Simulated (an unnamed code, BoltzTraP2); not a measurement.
**Band extrema and thermoelectric coefficients of TiO2 (Rutile)**

Wanted: the gap, valleys, effective masses and constant-relaxation-time transport of TiO2 (Rutile).

Calculated with the unnamed code; DFT PBEsol, scalar-relativistic, plane waves, PAW.

**What experiment says.**

“Hydrogen related defects in titanium dioxide at the interface to palladium” (2021, arxiv:2112.05953) quotes from earlier work for TiO2, rutile (literature experimental value): band gap 3.05 eV [Literature gap; measurement temperature and type of gap (optical or fundamental) not …].

Most raw output is cut from this account.

### Step 1. Set-up

The structure is tetragonal, space group P4_2/mnm (No. 136). The conventional cell has a = 4.592 Å, b = 4.592 Å, c = 2.957 Å, α = 90.00°, β = 90.00°, γ = 90.00°. Ti has 6 O at 1.95 to 1.98 Å nearest. Nearest to O lie 3 Ti at 1.95 to 1.98 Å. Farther neighbours and most contacts between anions are not listed.

Structure file:

```cif
data_structure
_symmetry_space_group_name_H-M 'P4_2/mnm'
_symmetry_Int_Tables_number 136
_cell_length_a 4.5922
_cell_length_b 4.5922
_cell_length_c 2.9574
_cell_angle_alpha 90.000
_cell_angle_beta 90.000
_cell_angle_gamma 90.000
_cell_volume 62.37
loop_
_atom_site_label
_atom_site_type_symbol
_atom_site_symmetry_multiplicity
_atom_site_Wyckoff_symbol
_atom_site_fract_x
_atom_site_fract_y
_atom_site_fract_z
_atom_site_occupancy
Ti1 Ti 2 a 0.00000 0.00000 0.00000 1
O1 O 4 f 0.30496 0.30496 0.00000 1
```

### Step 2. A first look on a coarse mesh

A cheap first run: it tells metal from semiconductor and sets the mesh and the occupations of what follows.

Input file input.yaml:

```yaml
crystal:
  lattice:
    - [4.5922, 0.0, 0.0]
    - [0.0, 4.5922, 0.0]
    - [0.0, 0.0, 2.9574]
  atoms:
    - { symbol: Ti, position: [0.0, 0.0, 0.0] }
    - { symbol: Ti, position: [0.5, 0.5, 0.5] }
    - { symbol: O, position: [0.30496, 0.30496, 0.0] }
    - { symbol: O, position: [0.19504, 0.80496, 0.5] }
    - { symbol: O, position: [0.69504, 0.69504, 0.0] }
    - { symbol: O, position: [0.80496, 0.19504, 0.5] }
kpoints:
  mp_grid: { grid: [4, 4, 6] }
hamiltonian:
  xc: pbesol
scf:
  occupations: { method: gaussian, width: 0.05 }
output:
  forces: true
  stress: true
  eigenvalues: true
```

Started as:

```bash
$ dft run input.yaml --threads 4 --pin off --max-ram 9216MiB --backend cpu --events-out ev --progress --plain --runs-dir out
```

The job ended after 0.68 s (4 threads of Arm Neoverse V2, shared host; peak memory 0.36 GiB; 2.2 s of CPU time).

A gap read on the k-mesh alone can miss the band edges.

Numbers from this step:

```
free energy                         : -7199.6028 eV
pressure                            : -1.692 GPa
energy per atom                     : -1199.9338 eV
volume per atom                     : 10.39 Å³
VBM k                               : 0, 0, 0
CBM k                               : 0, 0, 0
gap on the ground-state mesh        : 1.862 eV
direct gap on the ground-state mesh : 1.862 eV
```

The cell starts stretched (-1.7 GPa), and the mesh shows a gap of 1.86 eV.

### Step 3. The cell as tabulated

The cell keeps its given size, so that the results do not carry the functional's error in volume. The ions relax in it.

input.yaml, the sections that differ from step 2:

```yaml
kpoints:
  mp_grid: { grid: [6, 6, 10] }
scf:
  occupations: { method: gaussian, width: 0.02 }
output:
  forces: true
  stress: true
  eigenvalues: true
  populations: true
relax:
  adjacent_minimum: "off"
  f_tol: 0.001
  max_steps: 60
# crystal, hamiltonian: as in step 2
```

Run time: 4.7 s. Hardware: 4 threads; peak memory 0.42 GiB.

No atom moved by 0.005 Å in the relaxation.

Numbers from this step:

- free energy: -7199.6034 eV
- pressure: -1.780 GPa
- energy per atom: -1199.9339 eV
- gap on the ground-state mesh: 1.854 eV
- direct gap on the ground-state mesh: 1.854 eV

### Step 4. Band mesh and path

Transport needs the bands over the whole zone. They are solved at fixed density on 12×12×16 points, with empty bands.

Input file input.yaml:

```yaml
crystal:
  lattice:
    - [4.5922, 0.0, 0.0]
    - [0.0, 4.5922, 0.0]
    - [0.0, 0.0, 2.9574]
  atoms:
    - { symbol: Ti, position: [0.0, 0.0, 0.0] }
    - { symbol: Ti, position: [0.5, 0.5, 0.5] }
    - { symbol: O, position: [0.3047181086, 0.3047181086, 0.0] }
    - { symbol: O, position: [0.1952818914, 0.8047181086, 0.5] }
    - { symbol: O, position: [0.6952818914, 0.6952818914, 0.0] }
    - { symbol: O, position: [0.8047181086, 0.1952818914, 0.5] }
kpoints:
  mp_grid: { grid: [6, 6, 10] }
  band_path:
    path:
      - [[0.0, 0.0, 0.0], [0.0, 0.5, 0.0], [0.5, 0.5, 0.0], [0.0, 0.0, 0.0], [0.0, 0.0, 0.5], [0.0, 0.5, 0.5], [0.5, 0.5, 0.5], [0.0, 0.0, 0.5]]
      - [[0.0, 0.5, 0.0], [0.0, 0.5, 0.5]]
      - [[0.5, 0.5, 0.0], [0.5, 0.5, 0.5]]
    npoints: 8
hamiltonian:
  xc: pbesol
scf:
  occupations: { method: gaussian, width: 0.01 }
  n_extra_bands: 12
output:
  eigenvalues: true
  boltztrap: { nscf_kmesh: [12, 12, 16] }
checkpoint:
  read: start.run
  write: ck
  compress: false
  write_wavefunctions: false
  write_every: 100000
```

The job ended after 5.2 s (4 threads; peak memory 0.49 GiB; 20 s of CPU time).

Electronic bands along the path, in eV, zero at the Fermi level of the run; v1 is the highest filled band, c1 the lowest empty one:

```
    point     v4     v3     v2     v1    c1    c2    c3    c4
        Γ  -1.63  -1.38  -1.38  -0.93  0.93  1.22  1.47  1.56
  halfway  -2.38  -2.00  -1.76  -1.16  1.23  1.55  1.79  1.87
        X  -2.59  -2.59  -1.69  -1.69  1.60  1.60  2.10  2.10
  halfway  -2.42  -2.42  -2.04  -2.04  1.33  1.33  1.84  1.84
        M  -2.24  -2.24  -2.00  -2.00  0.97  0.97  1.59  1.59
  halfway  -2.70  -2.07  -2.06  -1.34  1.00  1.57  1.64  2.10
        Γ  -1.63  -1.38  -1.38  -0.93  0.93  1.22  1.47  1.56
  halfway  -2.72  -2.43  -2.43  -1.41  1.29  1.61  1.90  2.21
        Z  -3.35  -3.35  -2.37  -2.37  2.05  2.05  2.24  2.24
  halfway  -2.74  -2.74  -2.57  -2.57  1.52  1.52  2.26  2.26
        R  -3.00  -3.00  -1.98  -1.98  0.96  0.96  2.27  2.27
  halfway  -2.48  -2.48  -1.81  -1.81  1.23  1.23  2.28  2.28
        A  -2.23  -2.23  -1.60  -1.60  1.66  1.66  2.28  2.28
  halfway  -2.81  -2.50  -2.33  -2.14  1.16  1.85  2.25  2.27
        Z  -3.35  -3.35  -2.37  -2.37  2.05  2.05  2.24  2.24
jump to X  -2.59  -2.59  -1.69  -1.69  1.60  1.60  2.10  2.10
  halfway  -2.92  -2.92  -1.79  -1.79  1.62  1.62  2.27  2.27
        R  -3.00  -3.00  -1.98  -1.98  0.96  0.96  2.27  2.27
jump to M  -2.24  -2.24  -2.00  -2.00  0.97  0.97  1.59  1.59
  halfway  -2.75  -2.75  -2.29  -2.29  1.75  1.75  1.94  1.94
        A  -2.23  -2.23  -1.60  -1.60  1.66  1.66  2.28  2.28
```

On this path the gap is direct, 1.85 eV, with the valence top at Γ and the conduction bottom at Γ.

### Step 5. Effective masses

Central differences along 13 directions give the curvature at each extremum. Two step lengths are used, which the caption names.

input.yaml, the sections that differ from step 4:

```yaml
kpoints:
  mp_grid: { grid: [6, 6, 10] }
output:
  eigenvalues: true
  eigenstates:
    kpoints:
      - [0.0, 0.0, 0.0]
      - [0.005846971, 0.0, 0.0]
      - [0.0, 0.005846971, 0.0]
      - [0.0, 0.0, 0.003765479]
      - [0.004134433, 0.004134433, 0.0]
      - [0.004134433, -0.004134433, 0.0]
      - [0.004134433, 0.0, 0.002662595]
      - [0.004134433, 0.0, -0.002662595]
      [... 204 more points cut here ...]
# crystal, hamiltonian, scf, checkpoint: as in step 4
```

The job ended after 4.2 s (4 threads; peak memory 0.46 GiB; 16 s of CPU time).

This step gave:

| Property | Result |
| --- | --- |
| gap | 1.854 eV |
| least direct gap at the extrema | 1.854 eV |

Principal masses from central differences at 0.008 and 0.03 1/Å; none where several bands meet, where no mass tensor could be fitted or where the gap at the point is too small for a parabola. Band extrema:

```
      band  point    k1    k2    k3  valleys in the zone  degeneracy  E - E_VBM (eV)  direct gap there (eV)  m1 (m_e)  m2 (m_e)  m3 (m_e)  DOS mass of one valley (m_e)  conductivity mass (m_e)  non-parabolicity (1/eV)
conduction      Γ     0     0     0                    1           1           1.854                  1.854     0.549      1.14      1.14                         0.891                    0.837                        -
conduction      R     0  -0.5  -0.5                    2           2           1.885                  2.934         -         -         -                             -                        -                        -
conduction      M  -0.5  -0.5     0                    1           2           1.894                  2.962         -         -         -                             -                        -                        -
   valence      Γ     0     0     0                    1           1               0                  1.854       2.5       2.5      4.27                          2.99                      2.9                        -
```

Cartesian directions of the cell. Directional masses, by row:

```
      band  point  branch from the edge  offset from the edge (eV)  m along 100 (m_e)  m along 010 (m_e)  m along 001 (m_e)  m along 110 (m_e)  m along 101 (m_e)  m along 011 (m_e)  m along 111 (m_e)
conduction      Γ                     1                          0               1.12               1.12              0.549               1.15              0.739              0.739              0.839
conduction      R                     1                          0               1.54              0.565               1.01               1.68               1.22               2.38               2.65
conduction      R                     2                          0               1.54              0.565               1.01              0.548               1.22              0.427              0.527
conduction      M                     1                          0              0.822              0.822              0.755               15.2              0.787              0.787               2.06
conduction      M                     2                          0              0.822              0.822              0.755              0.425              0.787              0.787              0.499
   valence      Γ                     1                          0               2.48               2.48               4.22                2.5               3.15               3.15               2.93
```

Band alignment, in eV, zero at the valence-band maximum:

```
              energy (eV)
conduction Γ         1.85
conduction R         1.89
conduction R         1.89
conduction M         1.89
conduction M         1.89
   valence Γ         0.00
```

The refined gap is 1.854 eV, within a few meV of the value on the ground-state mesh.

(Part 1 of 3 ends here.)

[Launcher and loader lines and one remark on files are left out of these logs.]

[Logs are printed without paths, hosts, clocks, repeated set-up lines and the standing remarks that a program may print on its own settings, such as how far it seeks lower states.]

[Hosts, paths, dates, database ids (printed as entryN), source tags and the programs' standing remarks are cut or masked in the printed files.]
